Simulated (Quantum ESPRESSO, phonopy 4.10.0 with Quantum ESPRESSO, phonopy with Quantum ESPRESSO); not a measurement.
# TbP (Fm-3m): two roads to the force constants, part 4 of 4

Wanted: force constants of TbP (Fm-3m) by two methods.

Quantum ESPRESSO 7.5; DFT PBEsol, scalar-relativistic, plane waves, PseudoDojo norm-conserving, 4f in core pseudopotentials.

So far. Step 9 (Zone-centre analysis): The rule moves no optical mode by more than 0.2 cm⁻¹. Step 13 (A changed mass): The top of the path falls from 312 to 221 cm⁻¹, a ratio of 0.71; a mode of that atom alone would give 0.71. The relaxed cell has a = 5.607 Å (conventional setting).

## Step 16: Force constants by phonopy

Forces over shifts give the constants, and symmetry fills in the rest; only wavevectors that fit the supercell are exact.

This step: DFT PBEsol, scalar-relativistic, plane waves, PseudoDojo norm-conserving, 4f in core pseudopotentials (phonopy 4.10.0 with Quantum ESPRESSO 7.5).

The input, phonons.py:

```python
import numpy as np
from ase.io import read
from phonopy import Phonopy
from phonopy.structure.atoms import PhonopyAtoms

cell = PhonopyAtoms(symbols=['Tb', 'P'],
                    cell=[[-2.80346978, 0.0, 2.80346978], [0.0, 2.80346978, 2.80346978], [-2.80346978, 2.80346978, 0.0]],
                    scaled_positions=[[0.0, 0.0, 0.0], [0.5, 0.5, 0.5]])
ph = Phonopy(cell, supercell_matrix=np.diag([2, 2, 2]), primitive_matrix=np.eye(3))
ph.generate_displacements(distance=0.02)
n = len(ph.supercells_with_displacements)
print('displaced supercells:', n, 'of', len(ph.supercell), 'atoms')
forces = np.array([read(f'disp-{i + 1:03d}.out', format='espresso-out').get_forces() for i in range(n)])
ph.forces = forces - forces.mean(axis=1, keepdims=True)
ph.produce_force_constants()
ph.symmetrize_force_constants()
ph.run_mesh([2, 2, 2], is_gamma_center=True)
m = ph.get_mesh_dict()
for q, w, f in zip(m['qpoints'], m['weights'], m['frequencies']):
    print('q', np.round(q, 4), 'weight', w, 'THz', np.round(f, 3))
ph.run_mesh([15, 15, 15], is_gamma_center=True)
ph.run_thermal_properties(temperatures=[100, 300, 600, 900], cutoff_frequency=0.05)
for t, F, S, C in zip(*ph.thermal_properties.thermal_properties):
    print(f'T {t:.0f} K  F {F:.3f} kJ/mol  S {S:.3f} J/K/mol  Cv {C:.3f} J/K/mol')
```

Started as:

```bash
$ python phonons.py
```

Output:

```text
<dir> DeprecationWarning: get_mesh_dict() is deprecated. Use the mesh property to access the Mesh result object; its qpoints, weights, frequencies, eigenvectors, and group_velocities attributes replace the dict keys.
  m = ph.get_mesh_dict()
displaced supercells: 2 of 16 atoms
q [0. 0. 0.] weight 1 THz [-0.     0.     0.     7.189  7.189  7.189]
q [-0.5  0.   0. ] weight 4 THz [3.235 3.235 4.972 7.83  7.83  9.366]
q [-0.5 -0.5  0. ] weight 3 THz [2.791 2.791 3.551 7.339 7.339 8.438]
T 100 K  F 6.067 kJ/mol  S 19.277 J/K/mol  Cv 28.596 J/K/mol
T 300 K  F -2.553 kJ/mol  S 62.286 J/K/mol  Cv 46.161 J/K/mol
T 600 K  F -26.734 kJ/mol  S 95.428 J/K/mol  Cv 48.900 J/K/mol
T 900 K  F -58.552 kJ/mol  S 115.379 J/K/mol  Cv 49.440 J/K/mol
```

Numbers from this step:

```yaml
mean_frequency: 187.9 cm⁻¹
logarithmic_mean_frequency: 169 cm⁻¹
highest_optical_zone_centre_mode_no_lo_to_term: 239.8 cm⁻¹
lowest_optical_zone_centre_mode: 239.8 cm⁻¹
lowest_mode_on_the_q_mesh_acoustic_ones_at_the_zone_centre_apart: 93.09 cm⁻¹
zero_point_energy_per_atom: 34.95 meV
heat_capacity_at_300_k: 23.08 J/(mol atoms K)
vibrational_entropy_at_300_k: 31.16 J/(mol atoms K)
```

No LO-TO term; unit eigenvectors of the mass-weighted matrix. The modes at Γ (shares of kinetic energy by element, %):

| mode | frequency (cm⁻¹) | symmetry | Tb % | P % |
| --- | --- | --- | --- | --- |
| 1 | 0.0 | T1u | 84 | 16 |
| 2 | 0.0 | T1u | 84 | 16 |
| 3 | 0.0 | T1u | 84 | 16 |
| 4 | 239.8 | T1u | 16 | 84 |
| 5 | 239.8 | T1u | 16 | 84 |
| 6 | 239.8 | T1u | 16 | 84 |

Frequencies (cm⁻¹) at each irreducible wavevector; negative means imaginary. Frequencies by wavevector:

| q (fractions) | star | mode 1 | mode 2 | mode 3 | mode 4 | mode 5 | mode 6 |
| --- | --- | --- | --- | --- | --- | --- | --- |
| 0 0 0 | 1 | 0 | 0 | 0 | 239.8 | 239.8 | 239.8 |
| -0.5 0 0 | 4 | 107.9 | 107.9 | 165.9 | 261.2 | 261.2 | 312.4 |
| -0.5 -0.5 0 | 3 | 93.09 | 93.09 | 118.5 | 244.8 | 244.8 | 281.5 |

Phonopy, no LO-TO term. The phonon branches at the labelled points (cm⁻¹):

| point | branch 1 | branch 2 | branch 3 | branch 4 | branch 5 | branch 6 |
| --- | --- | --- | --- | --- | --- | --- |
| Γ | 0 | 0 | 0 | 240 | 240 | 240 |
| halfway | 80 | 80 | 120 | 254 | 254 | 262 |
| X | 93 | 93 | 118 | 245 | 245 | 282 |
| halfway | 95 | 103 | 119 | 246 | 252 | 282 |
| U | 100 | 118 | 124 | 248 | 267 | 283 |
| jump to K | 100 | 118 | 124 | 248 | 267 | 283 |
| halfway | 91 | 92 | 132 | 246 | 265 | 278 |
| Γ | 0 | 0 | 0 | 240 | 240 | 240 |
| halfway | 81 | 81 | 122 | 249 | 249 | 276 |
| L | 108 | 108 | 166 | 261 | 261 | 312 |
| halfway | 105 | 112 | 147 | 254 | 268 | 295 |
| W | 114 | 114 | 118 | 250 | 275 | 275 |
| halfway | 102 | 106 | 119 | 247 | 256 | 282 |
| X | 93 | 93 | 118 | 245 | 245 | 282 |

The phonon branches as a text plot (rows in cm⁻¹):

```
    306 |                                      *******
    293 |                                     *       *
    280 |         ***************           **         **********
    267 |      ***       *     ****        *     ********  **
    254 |    *******   ********* ***     ** *****  *************
    241 |****       *****       ************                  ***
    228 |
    215 |
    202 |
    189 |
    176 |
    163 |                                       *****
    150 |                    **               **     **
    137 |                 ***  **            *         **
    124 |      *************     *          *            ********
    111 |     *         *   ***            *    **************
     98 |    *    *************** *           **             ****
     85 |      ***              ** *      * **
     72 |   * *                   *      * *
     59 |  * *                     **     *
     46 |   *                           **
     33 | **                        *** *
     20 | *                          **
      7 |*                             *
         Γ           X  U|K            Γ         L        W     X
```

The phonon density of states has structure finer than the step of the table below, so its rows give means over 10 cm⁻¹, whole bins alone (the curve runs from -10 to 331 cm⁻¹). Peaks (cm⁻¹: height): P 251.8: 0.113, 281.8: 0.0566; Tb 103.7: 0.0982.

Phonopy on the run's constants, 17x17x17 mesh, Gaussian sigma 2.4 cm-1. The phonon density of states by wavenumber; means over each step; values in 1/cm⁻¹/cell:

| wavenumber (cm⁻¹) | P | Tb |
| --- | --- | --- |
| 0 | 1.0e-5 | 4.8e-5 |
| 10 | 0 | 2.5e-6 |
| 20 | 6.4e-5 | 3.5e-4 |
| 30 | 8.0e-5 | 4.6e-4 |
| 40 | 2.4e-4 | 0.00140 |
| 50 | 2.9e-4 | 0.00193 |
| 60 | 4.7e-4 | 0.00337 |
| 70 | 6.8e-4 | 0.00591 |
| 80 | 0.00104 | 0.0111 |
| 90 | 0.00187 | 0.0271 |
| 100 | 0.00276 | 0.0740 |
| 110 | 0.00187 | 0.0639 |
| 120 | 0.00101 | 0.0257 |
| 130 | 7.2e-4 | 0.0256 |
| 140 | 5.4e-4 | 0.0249 |
| 150 | 2.6e-4 | 0.0154 |
| 160 | 7.1e-5 | 0.00633 |
| 170 | 2.5e-6 | 5.2e-4 |
| 180 | 0 | 0 |
| 190 | 0 | 0 |
| 200 | 0 | 0 |
| 210 | 0 | 0 |
| 220 | 0 | 0 |
| 230 | 3.3e-5 | 5.1e-6 |
| 240 | 0.0110 | 0.00106 |
| 250 | 0.0886 | 0.00421 |
| 260 | 0.0591 | 0.00278 |
| 270 | 0.0419 | 0.00185 |
| 280 | 0.0447 | 0.00144 |
| 290 | 0.0268 | 5.2e-4 |
| 300 | 0.0120 | 1.2e-4 |
| 310 | 0.00392 | 1.3e-5 |
| 320 | 7.3e-5 | 0 |

Harmonic thermodynamic functions per atom, summed over the density of states scaled to three modes an atom; melting is ignored. Thermodynamic functions:

| T (K) | F_vib (meV/atom) | S (J/mol-atom/K) | C_V (J/mol-atom/K) |
| --- | --- | --- | --- |
| 0 | 34.95 | 0 | 0 |
| 50 | 34.59 | 2.657 | 6.206 |
| 100 | 31.43 | 9.653 | 14.3 |
| 200 | 14.61 | 22.16 | 21.09 |
| 300 | -13.28 | 31.16 | 23.08 |
| 400 | -49.22 | 37.92 | 23.86 |
| 500 | -91.4 | 43.29 | 24.24 |
| 600 | -138.6 | 47.73 | 24.45 |
| 700 | -190.1 | 51.51 | 24.58 |
| 800 | -245.2 | 54.8 | 24.67 |
| 900 | -303.6 | 57.71 | 24.72 |
| 1000 | -364.8 | 60.32 | 24.77 |

The path and the densities of states were interpolated afterwards from the same force constants.

## Step 17: Side by side: QE ph.x and QE displaced cells

Numbers from this step:

```yaml
root_mean_square_difference: 0.19 cm⁻¹
largest_difference: 0.24 cm⁻¹
root_mean_square_difference_on_the_path: 0.2 cm⁻¹
largest_difference_on_the_path: 0.3 cm⁻¹
```

The 12 of 15 modes that differ most. Frequencies side by side:

| q (reciprocal lattice) | mode | QE ph.x (cm⁻¹) | QE displaced cells (cm⁻¹) |
| --- | --- | --- | --- |
| 0 0 0 | 4 | 239.6 | 239.8 |
| 0 0 0 | 5 | 239.6 | 239.8 |
| 0 0 0 | 6 | 239.6 | 239.8 |
| 0 0 -0.5 | 1 | 107.8 | 107.9 |
| 0 0 -0.5 | 4 | 260.9 | 261.2 |
| 0 0 -0.5 | 5 | 260.9 | 261.2 |
| 0 0 -0.5 | 6 | 312.3 | 312.4 |
| 0 -0.5 -0.5 | 1 | 92.96 | 93.09 |
| 0 -0.5 -0.5 | 2 | 92.96 | 93.09 |
| 0 -0.5 -0.5 | 4 | 244.6 | 244.8 |
| 0 -0.5 -0.5 | 5 | 244.6 | 244.8 |
| 0 -0.5 -0.5 | 6 | 281.3 | 281.5 |

The two runs side by side. Further quantities:

| quantity | QE ph.x | QE displaced cells |
| --- | --- | --- |
| CPU time (s, shared host) | 820 | 2100 |

The interpolated bands of the two lie on top of each other.

At the solved wavevectors the largest difference (acoustic modes at Γ apart) is 0.08 % of the highest mode.

## Step 18: Summary of results

| Quantity | Value |
| --- | --- |
| space group after relaxation | Fm-3m |
| volume per atom | 22.0 Å³ |
| highest optical zone-centre mode (no LO-TO term) | 239.8 cm⁻¹ |
| q mesh | 2×2×2 |
| lowest mode on the q mesh (acoustic ones at the zone centre apart) | 93.0 cm⁻¹ |
| zero-point energy per atom | 34.8 meV |
| heat capacity at 300 K | 23.1 J/(mol atoms K) |
| vibrational entropy at 300 K | 31.3 J/(mol atoms K) |
| imaginary modes on the q mesh | none |

What this shows: QE ph.x and QE displaced cells agree to 0.24 cm⁻¹ (0.08 % of the highest mode compared) on all solved modes but the acoustic ones at Γ, without the LO-TO term. TbP (Fm-3m) is dynamically stable on the 2×2×2 mesh; its spectrum reaches 312 cm⁻¹. At the PBEsol level the optical modes of TbP (Fm-3m) at the zone centre lie at 240 cm⁻¹. QE ph.x took 2.6 times less CPU time on a shared host, ground state included. These are harmonic frequencies at zero temperature: anharmonic shifts and linewidths and thermal expansion are left out. Spin-orbit coupling is left out, which can matter for the heavy elements here. In a metal the frequencies hang on the k mesh and the smearing, most of all near Kohn anomalies. The 4f electrons are frozen in the core as for a trivalent ion, in files made for PBE, so their moments and any magnetic order are left out. The relaxation ran at 42 Ry, under the 50 Ry recommended for these files; the stress of so short a basis can leave the cell about one per cent too small. The q mesh stands for a supercell only 7.9 Å across, so branches between the solved wavevectors are rough.

Wall times in the study that this comes from, which may hold more runs than are used here (PBEsol, TbP, cutoff 42 Ry), on shared hosts:

| program | run | atoms | k-mesh | q-mesh | supercell | hardware | runs | wall time |
| --- | --- | --- | --- | --- | --- | --- | --- | --- |
| Quantum ESPRESSO's pw.x | SCF | 2 | 6×6×6 | – | – | 4 MPI ranks of Arm Neoverse V1 | 1 | 1.9 s |
| Quantum ESPRESSO's pw.x | cell relaxation | 2 | 10×10×10 | – | – | 4 MPI ranks of Arm Neoverse V1 | 1 | 17 s |
| Quantum ESPRESSO's pw.x | SCF | 2 | 10×10×10 | – | – | 4 MPI ranks of Arm Neoverse V1 | 1 | 5.2 s |
| Quantum ESPRESSO's ph.x | phonons by linear response | 2 | 10×10×10 | 2×2×2 | – | 4 MPI ranks of Arm Neoverse V1 | 1 | 3.3 min |
| Quantum ESPRESSO's q2r.x | real-space force constants | 2 | 10×10×10 | 2×2×2 | – | 1 thread of Arm Neoverse V1 | 1 | 0.46 s |
| Quantum ESPRESSO's matdyn.x | phonon dispersion | 2 | 10×10×10 | 2×2×2 | – | 1 thread of Arm Neoverse V1 | 3 | 0.46 s each |
| Quantum ESPRESSO's matdyn.x | phonon density of states | 2 | 10×10×10 | 2×2×2 | – | 1 thread of Arm Neoverse V1 | 1 | 2.5 s |
| Quantum ESPRESSO's dynmat.x | zone-centre modes, IR and Raman | 2 | 10×10×10 | – | – | 1 thread of Arm Neoverse V1 | 2 | 0.45 to 0.46 s each |
| Quantum ESPRESSO's pw.x | SCF | 16 in the unit cell | 5×5×5 | – | 2×2×2 | 1 thread of Arm Neoverse V1 | 2 | 17 to 18 min each |

Each time is that of one step. Some steps read the files of earlier runs, which need not all be listed here.

[Host names and launcher messages were left out of these logs when they were recorded.]

[Logs are printed without paths, hosts, clocks, repeated set-up lines and the standing remarks that a program may print on its own settings, such as how far it seeks lower states.]

[Hosts, paths, dates, database ids (printed as entryN), source tags and the programs' standing remarks are cut or masked in the printed files.]
